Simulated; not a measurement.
# O_i (4-fold void) (−2) in a 80-atom cell of In2O3 (R-3c), part 2 of 2

Wanted: the geometry of O_i (4-fold void) at charge −2 in In2O3 (R-3c), and the states that it brings. We take a cell of 80 host atoms with 1 O put in.

Plane-wave PAW DFT, r2SCAN; relaxation and single points of a defect supercell at fixed charge in a uniform background.

So far: The structure; Geometry, r2SCAN.

## 3. Single point on the relaxed structure

Level of this step: plane-wave PAW DFT, r2SCAN; single point of a charged defect supercell on the structure relaxed with r2SCAN; PAW set soft_1.

Defect states can disperse in a cell of this size, so the energy is taken again at a 2×2×2 shifted mesh, on the relaxed structure. This run also reports how far each state near the gap is spread.

The sampling is now a 2×2×2 shifted mesh.

Contents of qm2.point/input.yaml:

```yaml
crystal:
  checkpoint: "../qm2.relax.run"
  host: checkpoint
total_charge: -2
basis:
  ecutwfc: 500
  xc_grid: 2
hamiltonian:
  xc: r2scan
  pseudopotentials: { kind: paw, paw: { folder: soft_1 } }
kpoints:
  mp_grid: { grid: [2, 2, 2], shift: [0.5, 0.5, 0.5] }
scf:
  occupations: { method: fermi_dirac, width: 0.01 }
  max_iter: 100
output:
  forces: true
  eigenvalues: true
  charged_corrections:
    epsilon: [5.22, 5.22, 4.98]
    static_epsilon: [12.14, 12.14, 15.15]
    defect_position: [0.232823, 0.310221, 0.176441]
  eigenstates: { localisation: true }
  populations: true
checkpoint:
  read: "../qm2.relax.run"
  write: "../qm2.point.run"
  compress: false
  write_wavefunctions: false
  write_every: 100000
```

Run with:

```sh
$ dft run input.yaml --threads 10 --pin off --max-ram 37683MiB --backend cuda --events-out ev --progress --plain --runs-dir out
```

Numbers of over 12 decimals in the logs are rounded to 6 here.

The program printed:

```text
[...]
crystal.checkpoint: the structure is that of <dir>, a `relax` run, at its step 15: its result, under r2scan at a charge of -2 e; 81 atoms read, 0 with a starting moment; crystal.structure_sha256 for this input is
[...]
GPU FFT provider: cuFFT
GPU libraries: cuBLAS 13.8.2, cuFFT 12.4.0, cuSOLVER 12.3.4
Crystal: 81 atoms, lattice volume = 1020.616 Å³
Basis set: ecut = 500 eV, 25859 PW (Γ), exchange–correlation on 180×180×180 points (8 copies of the dense FFT grid, shifted against one another)
Bands: 437, of which v1, the nominal top of the filled ones, is band 356 counted from 1 (355 counted from 0)
Symmetry: 1 space group operations
[...]
k-points: 4 of 8 (time reversal used)
[...]
Stability of the state it starts from, as read at its close in the unpolarized treatment: not read negative (Ritz values of 1 − χ₀K, real part plus size of imaginary part, from 1.0 to 1.8, by its mixing steps under no symmetry)
[...]
GPU buffer pool allocated for 729000 grid points (all kernels)
[...]
SCF iter   7: F=-207436.840353 eV  HF=-207436.840353 eV  |F-HF|=8.06e-9  |Δ(HF+E_count)|=   6.55e-9  Δρ=1.36e-6  dr2=1.64e-8  dr2_τ=1.88e-9  ethr=1.40e-11  ⟨swp⟩=5.0  Hψ=5354  notcnv=0
SCF 1 converged in 7 iterations: F = -207436.840353 eV  dr2 = 1.64e-8
[...]
SCF converged after 7 iterations
Free energy (F): -207436.840353 eV
[...]
Internal energy: -207436.840353 eV  (E = F + TS)
E sigma→0 (E₀):  -207436.840353 eV
Fermi energy:    10.185750 eV
[...]
--- Forces (eV/Å), atoms counted from 1 ---
  atom   1  In     0.00348229     0.00495600     0.00082943
  atom   2  In    -0.00243500    -0.00049775    -0.00397426
  atom   3  In     0.00760728     0.01544969     0.00475553
  [... 1 atom left out ...]
  atom   5  O     -0.00575093    -0.01688772     0.00401895
  [... 1 atom left out ...]
  atom   7  O      0.01838678    -0.00059107     0.00366475
  [... 1 atom left out ...]
  atom   9  O     -0.02436261    -0.00131646    -0.01727053
  atom  10  O      0.00968617    -0.02030047    -0.00004464
  [... 1 atom left out ...]
  atom  12  In     0.00446664    -0.00379008    -0.00126192
  [... 11 atoms left out ...]
  atom  24  In     0.00612919     0.00320025    -0.00288395
  [... 12 atoms left out ...]
  atom  37  O      0.00727163     0.00148910     0.00175405
  [... 43 atoms left out ...]
  atom  81  O     -0.01997793    -0.00779345     0.00050831
  max |Σ_I F_I| component: 1.03e-3 eV/Å
[...]
F Makov-Payne    = n/a  (the rows are of the electrons' constant alone; dft place-levels tells what screens the charge)
[...]
--- Band table (eV) ---
[...]
[... further k-points left out ...]
--- Löwdin populations: 81 sites ---
  site symbol       q [e]
     0     In     11.7576
     1     In     11.7643
     2     In     11.7662
  [... 1 atom left out ...]
     4      O      6.7956
  [... 1 atom left out ...]
     6      O      6.7935
  [... 1 atom left out ...]
     8      O      6.7889
     9      O      6.7910
  [... 1 atom left out ...]
    11     In     11.7746
  [... 11 atoms left out ...]
    23     In     11.7623
  [... 12 atoms left out ...]
    36      O      6.7910
  [... 43 atoms left out ...]
    80      O      6.7845
  spilling = 0.003769 (of n_electrons = 712.000000)
```

It took 7.8 s on 1 × NVIDIA H100 80GB HBM3 with 10 threads of AMD EPYC 7R13 (Zen 3), shared host; peak memory 2.7 GiB.

Under r2SCAN at a 2×2×2 shifted mesh the largest force component on this structure is 0.03 eV/Å.

States next to the filling edge at the first k-point, on the run's own zero (eigenstates.tsv). The participation number counts the atoms that a state is spread over, of 81; bands count from 0.

```tsv
spin	band	energy (eV)	occupation	participation	largest share on	share
both	350	8.602	2.00	22.5	O8	0.11
both	351	8.662	2.00	24.2	O6	0.11
both	352	8.715	2.00	26.9	O29	0.07
both	353	9.137	2.00	7.3	O6	0.20
both	354	9.176	2.00	7.2	O81	0.21
both	355	9.487	2.00	5.1	O6	0.30
both	356	10.856	0.00	80.5	In33	0.01
both	357	12.705	0.00	79.8	O37	0.02
both	358	13.918	0.00	64.5	In11	0.03
both	359	13.945	0.00	66.3	In33	0.03
both	360	13.971	0.00	71.1	In51	0.03
```

Under r2SCAN at the first k-point of a 2×2×2 shifted mesh, the highest filled state is spread over 5 of 81 atoms, and the lowest empty one, 1.37 eV above it, is spread over 80 of 81 atoms.

Valence electrons by atom (Löwdin), nearest atoms first, with the excess over far atoms of the same element, which can also hold differences between inequivalent host sites (the log counts sites from 0):

```tsv
atom	distance from the centre (Å)	electrons	excess
O81	1.03	6.784	-0.010
In3	1.86	11.766	0.005
O5	1.96	6.796	0.001
In1	2.25	11.758	-0.003
O9	2.26	6.789	-0.006
In24	2.55	11.762	0.001
In12	2.64	11.775	0.014
O10	2.80	6.791	-0.004
```

From the caveats of place-levels on the r2SCAN run of this state at a 2×2×2 shifted mesh, each cut to its opening words:

- charge −2: it parts from the run at its places by a charge that spreads by about 2.1 Å along one vector (1.6 Å or more is wide), by its potential at epsilon [5.22, 5.22, [...]
- charge −2: its alignment with the host at atomic sites is doubtful: the mean over the far sites moves by -0.0575 eV from their farther parts to their nearer, more than [...]
- charge −2: its displacements don't fall off away from the defect: farther atoms stand 0.048 Å off the host's places

## 4. Outcome

```
charge                                                                 : −2
total moment                                                           : none, the run has no spin polarisation
energy gained in the first finished relaxation of this state as set up : 5.96 eV, from the start as set up
largest displacement from the places given at the start                : 1.28 Å
neighbours of O81                                                      : In 2.16, In 2.17, In 2.22, In 2.26, O 2.47, O 2.49 Å
highest filled state at the first k-point                              : spread over 5 of 81 atoms
lowest empty state at the first k-point                                : 1.37 eV above it, spread over 80 of 81 atoms
```

At charge −2 the cell relaxes by 5.96 eV from its start (a figure that depends in part on that start) in its first finished relaxation; after the last one (r2SCAN) atoms stand up to 1.28 Å from the places given at the start; at the first k-point the highest filled state is spread over 5 of 81 atoms and the lowest empty one lies 1.37 eV above it. place-levels (r2SCAN) holds charge −2 at 0 μB (lowest) and 2 μB (1.47 eV over the lowest), and puts (−1/−2) at 1.87 eV (no change of the lowest state) above the valence top, with a gap of 1.80 eV. The energy fell by 5.963 eV from the randomly displaced start; against the sites as typed, O6 ends farthest off, by 1.28 Å, once the mean shift is taken out. O81 ends 1.03 Å from where it was put, so the defect's name tells the start alone. Against a neutral run at the same places, place-levels reads the difference in charge as wide (2.08 Å where it is widest against the cell, wide from 1.57 Å); the carrier so read can be that of either run. Limits: r2SCAN makes the gap too small and tends to spread out bound carriers; spin–orbit coupling, which can matter with heavy atoms, is left out.

[Logs are printed without paths, hosts, clocks, repeated set-up lines and the standing remarks that a program may print on its own settings, such as how far it seeks lower states.]

[Hosts, paths, dates, database ids (printed as entryN), source tags and the programs' standing remarks are cut or masked in the printed files.]

[A defect's name tells the site on which it was built; relaxed atoms can leave that site.]

[For some hosts the program warned that the k-mesh of the response run may be too coarse for force constants and the static dielectric constant; such warnings are not shown here.]
